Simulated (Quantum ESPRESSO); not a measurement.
# E(M) of PrTe

Aim: the energy of PrTe as a function of the total spin moment of its primitive cell.

Method: PBE with U = 6 eV on Pr f (atomic projectors); plane waves with SSSP 1.3 efficiency PBE potentials, no spin-orbit coupling, in Quantum ESPRESSO 7.5.

## 1. The starting structure

It takes space group Fm-3m (No. 225, cubic). The conventional cell has a = 6.317 Å, b = 6.317 Å, c = 6.317 Å, α = 90.00°, β = 90.00°, γ = 90.00°. Nearest to Pr lie 6 Te at 3.16 Å. Te has 6 Pr at 3.16 Å nearest. Farther neighbours and most contacts between anions are not listed.

The cell comes from the Crystallography Open Database.

The settings of this session are cheaper than careful work needs (see the inputs), so it shows what such settings give, not the properties of the crystal.

## 2. No moment imposed

File pw.in:

```
&CONTROL
  calculation = 'scf'
  prefix = 'pwscf'
  outdir = './tmp'
  pseudo_dir = './pseudo'
  disk_io = 'nowf'
  tprnfor = .true.
  tstress = .true.
/
&SYSTEM
  ibrav = 0
  celldm(1) = 8
  nat = 2
  ntyp = 2
  ecutwfc = 50
  ecutrho = 400
  nbnd = 17
  occupations = 'smearing'
  smearing = 'fd'
  degauss = 0.02204959
  nspin = 2
  starting_magnetization(1) = 0.1538
  starting_magnetization(2) = 0
/
&ELECTRONS
  conv_thr = 4d-09
  electron_maxstep = 150
  mixing_beta = 0.3
/
ATOMIC_SPECIES
Pr    140.9077 Pr.paw.z_13.atompaw.wentzcovitch.v1.2.upf
Te    127.6000 Te_pbe_v1.uspp.F.UPF
CELL_PARAMETERS alat
   0.0000000000000    0.7461111171554    0.7461111171554
   0.7461111171554    0.0000000000000    0.7461111171554
   0.7461111171554    0.7461111171554    0.0000000000000
ATOMIC_POSITIONS crystal
Pr      0.0000000000    0.0000000000    0.0000000000
Te      0.5000000000    0.5000000000    0.5000000000
K_POINTS automatic
6 6 6 0 0 0
HUBBARD {atomic}
U Pr-4f 6.0000
```

Started as:

```bash
$ OMP_NUM_THREADS=1 mpirun -n 2 pw.x -nk 2 -in pw.in > pw.out
```

What it wrote:

```text
Program PWSCF v.7.5 starts

     file Pr.paw.z_13.atompaw.wentzcovitch.v1.2.upf: wavefunction(s)  6S 0P 5D 0D 0F renormalized
     Message from routine setup:
     using ibrav=0 with symmetry is DISCOURAGED, use correct ibrav instead

     K-points division:     npool     =       2
     Subspace diagonalization in iterative solution of the eigenvalue problem:

     G-vector sticks info
     --------------------
     sticks:   dense  smooth     PW     G-vecs:    dense   smooth      PW
     Sum        1957     967    295                57313    20179    3287

     Using Slab Decomposition

     bravais-lattice index     =            0
     lattice parameter (alat)  =       8.0000  a.u.
     unit-cell volume          =     425.3148 (a.u.)^3
     number of atoms/cell      =            2
     number of atomic types    =            2
     number of electrons       =        19.00
     number of Kohn-Sham states=           17
     kinetic-energy cutoff     =      50.0000  Ry
     charge density cutoff     =     400.0000  Ry
     scf convergence threshold =      4.0E-09
     mixing beta               =       0.3000
     number of iterations used =            8  plain     mixing
     Exchange-correlation= SLA  PW   PBE  PBE
                           (   1   4   3   4   0   0   0)
     Hubbard projectors: atomic
     Hubbard parameters of DFT+U (Dudarev formulation) in eV:
     U(Pr-4f) =  6.0000

     Internal variables: lda_plus_u =T, lda_plus_u_kind = 0

     Internal variables: orbital_resolved =F, hub_pot_fix =F, apply_U = F

     celldm(1)=   8.000000  celldm(2)=   0.000000  celldm(3)=   0.000000
     celldm(4)=   0.000000  celldm(5)=   0.000000  celldm(6)=   0.000000

     crystal axes: (cart. coord. in units of alat)
               a(1) = (   0.000000   0.746111   0.746111 )
               a(2) = (   0.746111   0.000000   0.746111 )
               a(3) = (   0.746111   0.746111   0.000000 )

     reciprocal axes: (cart. coord. in units 2 pi/alat)
               b(1) = ( -0.670141  0.670141  0.670141 )
               b(2) = (  0.670141 -0.670141  0.670141 )
               b(3) = (  0.670141  0.670141 -0.670141 )

     PseudoPot. # 1 for Pr read from file:
     Pr.paw.z_13.atompaw.wentzcovitch.v1.2.upf
     Pseudo is Projector augmented-wave + core cor, Zval = 13.0
     Generated using ATOMPAW code
     Shape of augmentation charge: BESSEL
     Using radial grid of 1103 points,  8 beta functions with:
                l(1) =   0
                l(2) =   0
                l(3) =   1
                l(4) =   1
                l(5) =   2
                l(6) =   2
                l(7) =   3
                l(8) =   3
     Q(r) pseudized with 0 coefficients

     PseudoPot. # 2 for Te read from file:
     Te_pbe_v1.uspp.F.UPF
     Pseudo is Ultrasoft + core correction, Zval =  6.0
     Generated by new atomic code, or converted to UPF format
     Using radial grid of  891 points,  5 beta functions with:
                l(1) =   0
                l(2) =   0
                l(3) =   1
                l(4) =   1
                l(5) =   2
     Q(r) pseudized with  6 coefficients,  rinner =    1.800   1.800   1.800
                                                       1.800   1.800

     atomic species   valence    mass     pseudopotential
     Pr               13.00   140.90770     Pr( 1.00)
     Te                6.00   127.60000     Te( 1.00)

     Starting magnetic structure
     atomic species   magnetization
     Pr              0.154
     Te              0.000

     48 Sym. Ops., with inversion, found

   Cartesian axes

     site n.     atom                  positions (alat units)
         1        Pr     tau(   1) = (   0.0000000   0.0000000   0.0000000  )
         2        Te     tau(   2) = (   0.7461111   0.7461111   0.7461111  )

     number of k points=    16  Fermi-Dirac smearing, width (Ry)=  0.0220
                       cart. coord. in units 2pi/alat
        k(    1) = (   0.0000000   0.0000000   0.0000000), wk =   0.0046296
        k(    2) = (   0.1116902   0.1116902  -0.1116902), wk =   0.0370370
        k(    3) = (   0.2233805   0.2233805  -0.2233805), wk =   0.0370370
        k(    4) = (  -0.3350707  -0.3350707   0.3350707), wk =   0.0185185
        k(    5) = (   0.2233805   0.0000000  -0.0000000), wk =   0.0277778
        [... 11 further k-points ...]

     Dense  grid:    57313 G-vectors     FFT dimensions: (  54,  54,  54)

     Smooth grid:    20179 G-vectors     FFT dimensions: (  40,  40,  40)

     Generating pointlists ...
     new r_m :   0.3078 (alat units)  2.4622 (a.u.) for type    1
     new r_m :   0.3078 (alat units)  2.4622 (a.u.) for type    2

     Initial potential from superposition of free atoms

     starting charge      18.9924, renormalised to      19.0000

     STARTING HUBBARD OCCUPATIONS:

     =================== HUBBARD OCCUPATIONS ===================
     ------------------------ ATOM    1 ------------------------
     Tr[ns(  1)] (up, down, total) =   2.00000  0.00000  2.00000
     Atomic magnetic moment for atom   1 =   2.00000
     [... lines left out ...]
     Number of occupied Hubbard levels =    2.0000

     Atomic wfc used for Hubbard projectors are NOT orthogonalized

     Starting wfcs are   36 randomized atomic wfcs
     Checking if some PAW data can be deallocated...

     Self-consistent Calculation

     iteration #  1     ecut=    50.00 Ry     beta= 0.30
     Davidson diagonalization with overlap
     ethr =  1.00E-02,  avg # of iterations =  2.0

     =================== HUBBARD OCCUPATIONS ===================
     ------------------------ ATOM    1 ------------------------
     Tr[ns(  1)] (up, down, total) =   2.35783  0.04418  2.40201
     Atomic magnetic moment for atom   1 =   2.31364
     [... lines left out ...]
     Number of occupied Hubbard levels =    2.4020

     Threshold (ethr) on eigenvalues was too large:
     Diagonalizing with lowered threshold

     Davidson diagonalization with overlap
     ethr =  4.15E-04,  avg # of iterations =  4.0

     total energy              =    -534.75197211 Ry
     estimated scf accuracy    <       0.06190038 Ry

     total magnetization       =     2.49 Bohr mag/cell
     absolute magnetization    =     2.57 Bohr mag/cell

     iteration #  2     ecut=    50.00 Ry     beta= 0.30
     Davidson diagonalization with overlap
     ethr =  3.26E-04,  avg # of iterations =  2.5

     total energy              =    -534.76995147 Ry
     estimated scf accuracy    <       0.03149179 Ry

     total magnetization       =     2.40 Bohr mag/cell
     absolute magnetization    =     2.49 Bohr mag/cell

     iteration #  3     ecut=    50.00 Ry     beta= 0.30
     Davidson diagonalization with overlap
     ethr =  1.66E-04,  avg # of iterations =  2.6

     total energy              =    -534.77632902 Ry
     estimated scf accuracy    <       0.03812366 Ry

     total magnetization       =     2.48 Bohr mag/cell
     absolute magnetization    =     2.57 Bohr mag/cell

     [... further iterations left out ...]

     iteration # 16     ecut=    50.00 Ry     beta= 0.30
     Davidson diagonalization with overlap
     ethr =  8.63E-10,  avg # of iterations =  5.9

     total energy              =    -534.79292355 Ry
     estimated scf accuracy    <       0.00000020 Ry

     total magnetization       =     2.43 Bohr mag/cell
     absolute magnetization    =     2.51 Bohr mag/cell

     iteration # 17     ecut=    50.00 Ry     beta= 0.30
     Davidson diagonalization with overlap
     ethr =  8.63E-10,  avg # of iterations =  1.4

     total energy              =    -534.79292357 Ry
     estimated scf accuracy    <       0.00000002 Ry

     total magnetization       =     2.43 Bohr mag/cell
     absolute magnetization    =     2.51 Bohr mag/cell

     iteration # 18     ecut=    50.00 Ry     beta= 0.30
     Davidson diagonalization with overlap
     ethr =  8.37E-11,  avg # of iterations =  4.4

     total energy              =    -534.79292357 Ry
     estimated scf accuracy    <          6.6E-09 Ry

     total magnetization       =     2.43 Bohr mag/cell
     absolute magnetization    =     2.51 Bohr mag/cell

     iteration # 19     ecut=    50.00 Ry     beta= 0.30
     Davidson diagonalization with overlap
     ethr =  3.46E-11,  avg # of iterations =  4.6

     Magnetic moment per site  (integrated on atomic sphere of radius R)
     atom   1 (R=0.308)  charge= 10.5849  magn=  2.2731
     atom   2 (R=0.308)  charge=  4.4827  magn= -0.0378

     End of self-consistent calculation

     =================== HUBBARD OCCUPATIONS ===================
     ------------------------ ATOM    1 ------------------------
     Tr[ns(  1)] (up, down, total) =   2.31707  0.03588  2.35295
     Atomic magnetic moment for atom   1 =   2.28120
     [... lines left out ...]
     Number of occupied Hubbard levels =    2.3529

     [... lines left out ...]
     the Fermi energy is    10.6504 ev

!    total energy              =    -534.79292359 Ry
     estimated scf accuracy    <          1.0E-09 Ry
     smearing contrib. (-TS)   =      -0.09882676 Ry
     internal energy E=F+TS    =    -534.69409682 Ry

     The total energy is F=E-TS. E is the sum of the following terms:
     one-electron contribution =     -16.72757568 Ry
     hartree contribution      =      20.88746508 Ry
     xc contribution           =     -26.72515838 Ry
     ewald contribution        =     -92.97333783 Ry
     Hubbard energy            =       0.32166058 Ry
     one-center paw contrib.   =    -419.47715060 Ry

     total magnetization       =     2.43 Bohr mag/cell
     absolute magnetization    =     2.51 Bohr mag/cell

     convergence has been achieved in  19 iterations

     Forces acting on atoms (cartesian axes, Ry/au):

     atom    1 type  1   force =     0.00000000    0.00000000    0.00000000
     atom    2 type  2   force =     0.00000000    0.00000000    0.00000000

     Total force =     0.000000     Total SCF correction =     0.000000

     Computing stress (Cartesian axis) and pressure

          total   stress  (Ry/bohr**3)                   (kbar)     P=       34.00
   0.00023115   0.00000000   0.00000000           34.00        0.00        0.00
   0.00000000   0.00023115   0.00000000            0.00       34.00        0.00
   0.00000000   0.00000000   0.00023115            0.00        0.00       34.00

=------------------------------------------------------------------------------=
   JOB DONE.
=------------------------------------------------------------------------------=
```

Wall time 84 s (2 MPI ranks of Arm Neoverse V1, shared host); peak memory 0.7 GiB; 2.8 min of CPU time.

Spin moment in the atom's sphere by atom:

```tsv
atom	spin moment in the atom's sphere (μB)
Pr1	2.27
Te2	-0.04
```

Numbers from this step:

* smearing term TS: 1.345 eV
* pressure: 3.400 GPa
* magnetization: 2.431 μB
* absolute magnetization: 2.513 μB
* final state: ferromagnetic

## 3. Moment fixed at 0 μB

The two spin channels are filled to separate Fermi energies, so that the total moment meets the target. Half of the up one less the down one is the slope dE/dM.

Edit pw.in of step 2 so:

```diff
@@ -16,3 +16,3 @@
   ecutrho = 400
-  nbnd = 17
+  nbnd = 18
   occupations = 'smearing'
@@ -21,4 +21,5 @@
   nspin = 2
-  starting_magnetization(1) = 0.1538
+  starting_magnetization(1) = 0.0077
   starting_magnetization(2) = 0
+  tot_magnetization = 0
 /
```

What it wrote:

```text
     [... lines left out ...]
Program PWSCF v.7.5 starts
     [... lines left out ...]
     number of atoms/cell      =            2
     [... lines left out ...]
     number of electrons       =        19.00 (up:   9.50, down:   9.50)
     number of Kohn-Sham states=           18
     kinetic-energy cutoff     =      50.0000  Ry
     charge density cutoff     =     400.0000  Ry
     scf convergence threshold =      4.0E-09
     [... lines left out ...]
     48 Sym. Ops., with inversion, found
     [... lines left out ...]
     number of k points=    16  Fermi-Dirac smearing, width (Ry)=  0.0220
     [... lines left out ...]
     iteration # 44     ecut=    50.00 Ry     beta= 0.30
     [... lines left out ...]
     Magnetic moment per site  (integrated on atomic sphere of radius R)
     atom   1 (R=0.308)  charge= 10.5187  magn=  0.1698
     atom   2 (R=0.308)  charge=  4.4688  magn= -0.0233
     [... lines left out ...]
     Tr[ns(  1)] (up, down, total) =   1.19413  0.93385  2.12798
     [... lines left out ...]
     the spin up/dw Fermi energies are    10.5719   10.9759 ev
!    total energy              =    -534.69074286 Ry
     estimated scf accuracy    <          5.4E-10 Ry
     smearing contrib. (-TS)   =      -0.13723088 Ry
     [... lines left out ...]
     total magnetization       =     0.00 Bohr mag/cell
     absolute magnetization    =     0.46 Bohr mag/cell
     convergence has been achieved in  44 iterations
     [... lines left out ...]
     Total force =     0.000000     Total SCF correction =     0.000000
     [... lines left out ...]
          total   stress  (Ry/bohr**3)                   (kbar)     P=       11.35
     [... lines left out ...]
```

It took 3.1 min on 2 MPI ranks; peak memory 0.71 GiB; 6.2 min of CPU time.

Read from the output:

```
magnetization                                 : 0 μB
absolute magnetization                        : 0.462 μB
half the difference of the two Fermi energies : -202 meV
largest moment                                : 0.1698 μB
```

## 4. Moment fixed at 0.547 μB

Edit pw.in of step 3 so:

```diff
@@ -21,5 +21,5 @@
   nspin = 2
-  starting_magnetization(1) = 0.0077
+  starting_magnetization(1) = 0.0421
   starting_magnetization(2) = 0
-  tot_magnetization = 0
+  tot_magnetization = 0.547
 /
```

What it wrote:

```text
     [... lines left out ...]
Program PWSCF v.7.5 starts
     [... lines left out ...]
     number of atoms/cell      =            2
     [... lines left out ...]
     number of electrons       =        19.00 (up:   9.77, down:   9.23)
     number of Kohn-Sham states=           18
     kinetic-energy cutoff     =      50.0000  Ry
     charge density cutoff     =     400.0000  Ry
     scf convergence threshold =      4.0E-09
     [... lines left out ...]
     48 Sym. Ops., with inversion, found
     [... lines left out ...]
     number of k points=    16  Fermi-Dirac smearing, width (Ry)=  0.0220
     [... lines left out ...]
     iteration #150     ecut=    50.00 Ry     beta= 0.30
     [... lines left out ...]
     estimated scf accuracy    <       0.00021708 Ry
     total magnetization       =     0.55 Bohr mag/cell
     absolute magnetization    =     2.00 Bohr mag/cell
     [... lines left out ...]
     convergence NOT achieved after 150 iterations: stopping
[key lines of the parts left out:]
total energy              =    -534.71443318 Ry
```

Elapsed: 9.9 min, on 2 MPI ranks; peak memory 0.7 GiB.

Residual by cycle:

cycle, log10 residual and a bar from the least value:
```
        1        0.3 ##############################
       15       -1.6 ##########
       28       -0.6 #####################
       42       -2.2 ###
       55       -1.2 ##############
       69       -2.1 #####
       82       -2.2 ###
       96       -2.1 ####
      109       -1.1 ################
      123       -1.8 ########
      136       -1.2 ###############
      150       -2.5
```

The run stopped without converging, so none of its numbers is a property of the system.

After 150 cycles the residual stands at 0.0030, against 0.0035 at cycle 76 and a least value of 0.0022. The cap of 150 cycles in the input ended the loop.

[end of part 1 of 2]

[Logs and program files are shortened in this print: banners, set-up blocks, solver, clock and traceback lines can be left out without a mark of their own.]

[Logs are printed without paths, hosts, clocks, repeated set-up lines and the standing remarks that a program may print on its own settings, such as how far it seeks lower states.]

[Hosts, paths, dates, database ids (printed as entryN), source tags and the programs' standing remarks are cut or masked in the printed files.]

[Where a cell is said to come from a database of computed structures, the database is the Materials Project.]
